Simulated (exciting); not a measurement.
# ZnGeO3: the Zn K edge from the Bethe–Salpeter equation

Wanted: the near-edge spectrum and the bound core excitons at the Zn K edge of ZnGeO3.

Program: exciting sodium. Level of theory: X-ray absorption, core-level Bethe-Salpeter equation, exchange and statically screened direct term, Tamm-Dancoff, all-electron LAPW+lo LDA. Results are calculated unless marked as measured.

This is a report of a sequence of runs, with most program output left out.

## (1) Set-up

Symmetry: R-3, No. 148, trigonal system. Conventional cell: a = 5.045 Å, b = 5.045 Å, c = 14.083 Å, α = 90.00°, β = 90.00°, γ = 120.00°. Nearest to Ge lie 6 O at 1.90 to 1.96 Å. Nearest to Zn lie 6 O at 2.02 to 2.34 Å. Nearest to O lie 2 Ge at 1.90 to 1.96 Å and 2 Zn at 2.02 to 2.34 Å. Farther neighbours and most contacts between anions are not listed.

Coordinates:

```
Ge Zn O
1.0
     2.52269    1.45647    4.69420
    -2.52269    1.45647    4.69420
     0.00000   -2.91295    4.69420
Ge Zn O
2 2 6
Cartesian
  0.0000 0.0000 11.8808
  0.0000 0.0000 2.2018
  0.0000 0.0000 8.8950
  0.0000 0.0000 5.1876
  -1.8654 0.0669 8.1151
  0.8747 -1.6489 8.1151
  0.9906 1.5820 8.1151
  -0.8747 1.6489 5.9675
  1.8654 -0.0669 5.9675
  -0.9906 -1.5820 5.9675
```

Differences between curves are given as r.m.s. difference over r.m.s. height.

## (2) The self-consistent potential

The species files are the program's own, with muffin-tin radii set in the input.

File input.xml:

```
<input>
  <title>ZnGeO3</title>
  <structure speciespath="." autormt="false" epslat="1.0e-5">
    <crystal>
      <basevect>4.7671893832 2.7523380738 8.8707542300</basevect>
      <basevect>-4.7671893832 2.7523380738 8.8707542300</basevect>
      <basevect>0.0000000000 -5.5046761473 8.8707542300</basevect>
    </crystal>
    <species speciesfile="Ge.xml" rmt="2.020">
      <atom coord="0.8436530000 0.8436530000 0.8436530000"/>
      <atom coord="0.1563470000 0.1563470000 0.1563470000"/>
    </species>
    <species speciesfile="Zn.xml" rmt="2.124">
      <atom coord="0.6316330000 0.6316330000 0.6316330000"/>
      <atom coord="0.3683670000 0.3683670000 0.3683670000"/>
    </species>
    <species speciesfile="O.xml" rmt="1.465">
      <atom coord="0.2141820000 0.9536280000 0.5609330000"/>
      <atom coord="0.5609330000 0.2141820000 0.9536280000"/>
      <atom coord="0.9536280000 0.5609330000 0.2141820000"/>
      <atom coord="0.4390670000 0.7858180000 0.0463720000"/>
      <atom coord="0.7858180000 0.0463720000 0.4390670000"/>
      <atom coord="0.0463720000 0.4390670000 0.7858180000"/>
    </species>
  </structure>
  <groundstate do="fromscratch" xctype="LDA_PW" ngridk="3 3 3" rgkmax="6.5" gmaxvr="14" nempty="8" swidth="0.001" maxscl="100" epsengy="1e-5"/>
</input>
```

On the command line:

```console
> OMP_NUM_THREADS=1 mpirun -n 2 exciting
```

Run time: 2.9 min. Hardware: 2 MPI ranks of Arm Neoverse V1, shared host.

The mesh shows a gap of 2.04 eV. Core levels (Dirac, from the valence top):

```csv
atom,level,energy (eV)
Ge,2s1/2,-1362.5
Ge,2p1/2,-1212.5
Ge,2p3/2,-1180.7
Ge,3s1/2,-161.4
Ge,3p1/2,-112.0
Ge,3p3/2,-107.7
Zn,2s1/2,-1149.3
Zn,2p1/2,-1012.6
Zn,2p3/2,-988.8
Zn,3s1/2,-122.2
O,1s1/2,-500.4
```

## (3) A richer basis for the empty states

Each species file gets more local orbitals, built from u and its energy derivative at 0.15 Ha and u at 0.9 Ha.

input.xml is that of step 2.

File SPECIES.xml, added lines:

```
<lo l="L">  <!-- L = 0, 1, 2 -->
  <wf matchingOrder="0" trialEnergy="0.1500" searchE="false"/>
  <wf matchingOrder="1" trialEnergy="0.1500" searchE="false"/>
  <wf matchingOrder="0" trialEnergy="0.9000" searchE="false"/>
</lo>
```

On the command line:

```console
> OMP_NUM_THREADS=1 mpirun -n 2 exciting
```

Run time: 3 min. Hardware: 2 MPI ranks.

Against the first ground state the total energy moves by -9 meV an atom and the gap by 0.00 eV.

## (4) Screening, kernels and BSE for Zn atom 3

The absorber has 3 O at 2.02 Å and 3 O at 2.34 Å (6-fold, site symmetry 3).

input.xml, as its differences from that of step 3:

```diff
@@ -25,3 +25,20 @@
   </structure>
-  <groundstate do="fromscratch" xctype="LDA_PW" ngridk="3 3 3" rgkmax="6.5" gmaxvr="14" nempty="8" swidth="0.001" maxscl="100" epsengy="1e-5"/>
+  <groundstate do="skip" xctype="LDA_PW" ngridk="3 3 3" rgkmax="6.5" gmaxvr="14" nempty="8" swidth="0.001" maxscl="100" epsengy="1e-5"/>
+  <xs xstype="BSE" ngridk="3 3 3" ngridq="3 3 3" vkloff="0.097 0.273 0.493" rgkmax="6.5" nempty="40" gqmax="3" lmaxapwwf="5" lmaxemat="2" broad="0.03050" tevout="true">
+    <energywindow intv="348.695 350.312" points="439"/>
+    <screening screentype="full" nempty="66"/>
+    <BSE xas="true" xasspecies="2" xasatom="1" xasedge="K" bsetype="singlet" nstlxas="1 36"/>
+    <qpointset>
+      <qpoint>0 0 0</qpoint>
+    </qpointset>
+    <plan>
+      <doonly task="xsgeneigvec"/>
+      <doonly task="writepmatxs"/>
+      <doonly task="scrgeneigvec"/>
+      <doonly task="scrwritepmat"/>
+      <doonly task="screen"/>
+      <doonly task="scrcoulint"/>
+      <doonly task="exccoulint"/>
+    </plan>
+  </xs>
 </input>
```

File input.xml for the last start (plan only):

```
  <plan>
    <doonly task="bse"/>
  </plan>
```

On the command line:

```console
> OMP_NUM_THREADS=1 mpirun -n 2 exciting
> OMP_NUM_THREADS=2 exciting
```

Wall time 31 min (2 MPI ranks).

Wall time by task: xsgeneigvec 49 s, writepmatxs 15 s, scrgeneigvec 49 s, scrwritepmat 12 s, screen 7 min, scrcoulint 7.6 min, exccoulint 15 min, bse 7.7 s.

The Zn K spectrum of Zn atom 3 (energy from the Kohn–Sham onset, core level to the lowest empty state found on the meshes used, 9500.48 eV; the ground-state mesh sets it, and the shifted mesh has its lowest transition 0.63 eV above it; Im ε scaled to the maximum of the singlet run; cut below the end of the band set):

```csv
E (eV),isotropic,ε ⊥ c,ε ∥ c
-3.5,0.02,0.02,0.03
-3.0,0.03,0.03,0.03
-2.5,0.03,0.03,0.04
-2.0,0.04,0.03,0.04
-1.5,0.04,0.04,0.05
-1.0,0.05,0.04,0.06
-0.5,0.06,0.05,0.08
0.0,0.08,0.06,0.11
0.5,0.10,0.08,0.14
1.0,0.13,0.11,0.17
1.5,0.18,0.16,0.21
2.0,0.24,0.23,0.27
2.5,0.31,0.29,0.34
3.0,0.35,0.30,0.46
3.5,0.43,0.33,0.63
4.0,0.58,0.41,0.91
4.5,0.81,0.59,1.25
5.0,0.99,0.85,1.26
5.5,0.96,0.96,0.96
6.0,0.91,0.97,0.78
6.5,0.93,1.03,0.72
7.0,0.93,1.04,0.72
7.5,0.88,0.94,0.75
8.0,0.80,0.81,0.78
8.5,0.71,0.69,0.76
9.0,0.63,0.59,0.69
9.5,0.53,0.51,0.59
10.0,0.45,0.44,0.47
10.5,0.40,0.41,0.38
11.0,0.39,0.41,0.34
11.5,0.43,0.46,0.36
12.0,0.48,0.52,0.41
12.5,0.50,0.53,0.43
13.0,0.48,0.53,0.37
13.5,0.46,0.53,0.33
14.0,0.43,0.49,0.32
14.5,0.40,0.45,0.32
15.0,0.39,0.43,0.31
15.5,0.38,0.41,0.32
16.0,0.36,0.38,0.32
16.5,0.33,0.33,0.33
17.0,0.32,0.31,0.35
17.5,0.33,0.32,0.36
18.0,0.33,0.33,0.35
18.5,0.32,0.33,0.30
19.0,0.30,0.32,0.26
19.5,0.28,0.30,0.24
20.0,0.25,0.27,0.22
```

Maxima (height): 5.1 eV (1.00), 6.8 eV (0.94), 12.3 eV (0.50) and 17.8 eV (0.34).

The Hamiltonian has 1944 rows. The lowest groups of eigenvalues and the brightest ones, on the scale above (the program counts from the shifted mesh's onset, 0.63 eV higher). Core spinors bring spin-forbidden partners, so dark means forbidden by spin or by symmetry, and the shifted mesh splits states that symmetry would keep together:

```csv
energy (eV),states within 10 meV,relative strength
-0.028,2,0.019
0.565,2,0.039
0.881,2,0.011
1.061,2,0.023
1.294,2,0.035
1.524,2,0.026
2.336,2,0.092
4.757,2,0.91
4.830,2,0.50
5.151,2,0.83
5.196,2,1.00
6.678,2,0.39
6.724,2,0.23
6.834,2,0.17
```

## (5) Independent particles

input.xml, as its differences from that of step 4:

```diff
@@ -29,3 +29,3 @@
     <screening screentype="full" nempty="66"/>
-    <BSE xas="true" xasspecies="2" xasatom="1" xasedge="K" bsetype="singlet" nstlxas="1 36"/>
+    <BSE xas="true" xasspecies="2" xasatom="1" xasedge="K" bsetype="IP" nstlxas="1 36"/>
     <qpointset>
@@ -34,9 +34,3 @@
     <plan>
-      <doonly task="xsgeneigvec"/>
-      <doonly task="writepmatxs"/>
-      <doonly task="scrgeneigvec"/>
-      <doonly task="scrwritepmat"/>
-      <doonly task="screen"/>
-      <doonly task="scrcoulint"/>
-      <doonly task="exccoulint"/>
+      <doonly task="bse"/>
     </plan>
```

On the command line:

```console
> OMP_NUM_THREADS=2 exciting
```

The job ended after 3 s (2 threads).

Maxima (height): 10.2 eV (0.90), 14.5 eV (0.62) and 18.8 eV (0.50). Against the singlet run the r.m.s. difference is 61 %. Moving the earlier curve by +3.6 eV leaves 21 %. The highest maximum lies at 10.2 eV (0.90), against 5.1 eV (1.00).

## (6) Exchange alone

input.xml, as its differences from that of step 5:

```diff
@@ -29,3 +29,3 @@
     <screening screentype="full" nempty="66"/>
-    <BSE xas="true" xasspecies="2" xasatom="1" xasedge="K" bsetype="IP" nstlxas="1 36"/>
+    <BSE xas="true" xasspecies="2" xasatom="1" xasedge="K" bsetype="RPA" nstlxas="1 36"/>
     <qpointset>
```

On the command line:

```console
> OMP_NUM_THREADS=2 exciting
```

Elapsed: 9 s, on 2 threads.

Maxima (height): 10.2 eV (0.90), 14.5 eV (0.62) and 18.8 eV (0.50). The spectrum is that of the independent-particle run within 1 %.

## (7) Coarser mesh

Changed against the first singlet run: k mesh from 3×3×3 to 2×2×2.

input.xml, as its differences from that of step 6:

```diff
@@ -26,6 +26,6 @@
   <groundstate do="skip" xctype="LDA_PW" ngridk="3 3 3" rgkmax="6.5" gmaxvr="14" nempty="8" swidth="0.001" maxscl="100" epsengy="1e-5"/>
-  <xs xstype="BSE" ngridk="3 3 3" ngridq="3 3 3" vkloff="0.097 0.273 0.493" rgkmax="6.5" nempty="40" gqmax="3" lmaxapwwf="5" lmaxemat="2" broad="0.03050" tevout="true">
+  <xs xstype="BSE" ngridk="2 2 2" ngridq="2 2 2" vkloff="0.097 0.273 0.493" rgkmax="6.5" nempty="40" gqmax="3" lmaxapwwf="5" lmaxemat="2" broad="0.03050" tevout="true">
     <energywindow intv="348.695 350.312" points="439"/>
     <screening screentype="full" nempty="66"/>
-    <BSE xas="true" xasspecies="2" xasatom="1" xasedge="K" bsetype="RPA" nstlxas="1 36"/>
+    <BSE xas="true" xasspecies="2" xasatom="1" xasedge="K" bsetype="singlet" nstlxas="1 36"/>
     <qpointset>
@@ -34,3 +34,9 @@
     <plan>
-      <doonly task="bse"/>
+      <doonly task="xsgeneigvec"/>
+      <doonly task="writepmatxs"/>
+      <doonly task="scrgeneigvec"/>
+      <doonly task="scrwritepmat"/>
+      <doonly task="screen"/>
+      <doonly task="scrcoulint"/>
+      <doonly task="exccoulint"/>
     </plan>
```

File input.xml for the last start (plan only):

```
  <plan>
    <doonly task="bse"/>
  </plan>
```

On the command line:

```console
> OMP_NUM_THREADS=1 mpirun -n 2 exciting
> OMP_NUM_THREADS=2 exciting
```

It took 7.6 min on 2 MPI ranks.

These settings are cheaper. The spectrum differs from the singlet run by 2 % r.m.s. The first bright state moves from 2.34 to 1.04 eV. The lowest bare transition of this run lies at 1.19 eV, against 0.63. A coarse mesh samples few band energies, and it inflates the long-range part of the attraction.

```csv
E (eV),first run,this run
-3.0,0.03,0.03
-2.0,0.04,0.04
-1.0,0.05,0.05
0.0,0.08,0.08
1.0,0.13,0.13
2.0,0.24,0.23
3.0,0.35,0.34
4.0,0.58,0.56
5.0,0.99,0.97
6.0,0.91,0.91
7.0,0.93,0.95
8.0,0.80,0.80
9.0,0.63,0.64
10.0,0.45,0.46
11.0,0.39,0.39
12.0,0.48,0.49
13.0,0.48,0.48
14.0,0.43,0.44
15.0,0.39,0.38
16.0,0.36,0.36
17.0,0.32,0.33
18.0,0.33,0.34
19.0,0.30,0.31
20.0,0.25,0.26
```

## (8) From independent particles to the full kernel

```csv
level,curve passes 0.15 (eV),highest maximum (eV),its height
IP,4.7,10.2,0.90
RPA,4.7,10.2,0.90
singlet,1.2,5.1,1.00
```

```csv
E (eV),IP,RPA,singlet
-3.0,0.01,0.01,0.03
-2.0,0.02,0.02,0.04
-1.0,0.02,0.02,0.05
0.0,0.03,0.03,0.08
1.0,0.04,0.04,0.13
2.0,0.06,0.06,0.24
3.0,0.10,0.10,0.35
4.0,0.13,0.13,0.58
5.0,0.17,0.17,0.99
6.0,0.33,0.33,0.91
7.0,0.47,0.47,0.93
8.0,0.61,0.61,0.80
9.0,0.78,0.78,0.63
10.0,0.90,0.90,0.45
11.0,0.78,0.78,0.39
12.0,0.52,0.52,0.48
13.0,0.52,0.52,0.48
14.0,0.60,0.61,0.43
15.0,0.60,0.60,0.39
16.0,0.56,0.56,0.36
17.0,0.52,0.52,0.32
18.0,0.47,0.47,0.33
19.0,0.50,0.50,0.30
20.0,0.46,0.46,0.25
```

## (9) Summary of results

```json
{
  "absorber and edge": "Zn K, atom 3",
  "surroundings": "3 O at 2.02 Å and 3 O at 2.34 Å (6-fold, site symmetry 3)",
  "first bright state": "2.34 eV from the Kohn–Sham onset, on this mesh",
  "highest maximum": "5.1 eV",
  "cost of the BSE run": "31 min on 2 MPI ranks of Arm Neoverse V1, shared host; the last task ran on as many threads"
}
```

In words: Is a core exciton bound? No bright one: the first bright state (over 5 % of the brightest) lies at 2.34 eV from the Kohn–Sham onset and at 1.70 eV from the lowest bare transition of its own mesh; weaker or dark states reach down to -0.03 eV. Exchange alone changes the independent-particle spectrum by 0.0 % r.m.s. Binding energies aren't converged on 27 k points, and fine structure above the first lines is partly noise of the mesh. The kernel cutoff is low for a compact core orbital, so the effect of exchange is a lower bound. The zero comes from the unshifted 3×3×3 ground-state mesh; it is exact only where the band minimum lies on that mesh. The Kohn–Sham onset, 9500 eV, is no photon energy (tabulated edge of the element: 9659 eV): the scale needs a rigid shift. Bands and screening come from semilocal DFT, whose small gap overscreens. Vibrations and energy-dependent lifetimes are left out. The structure is a Materials Project entry, computed there, and may be a hypothetical form.

[Logs are printed without paths, hosts, clocks, repeated set-up lines and the standing remarks that a program may print on its own settings, such as how far it seeks lower states.]

[Hosts, paths, dates, database ids (printed as entryN), source tags and the programs' standing remarks are cut or masked in the printed files.]
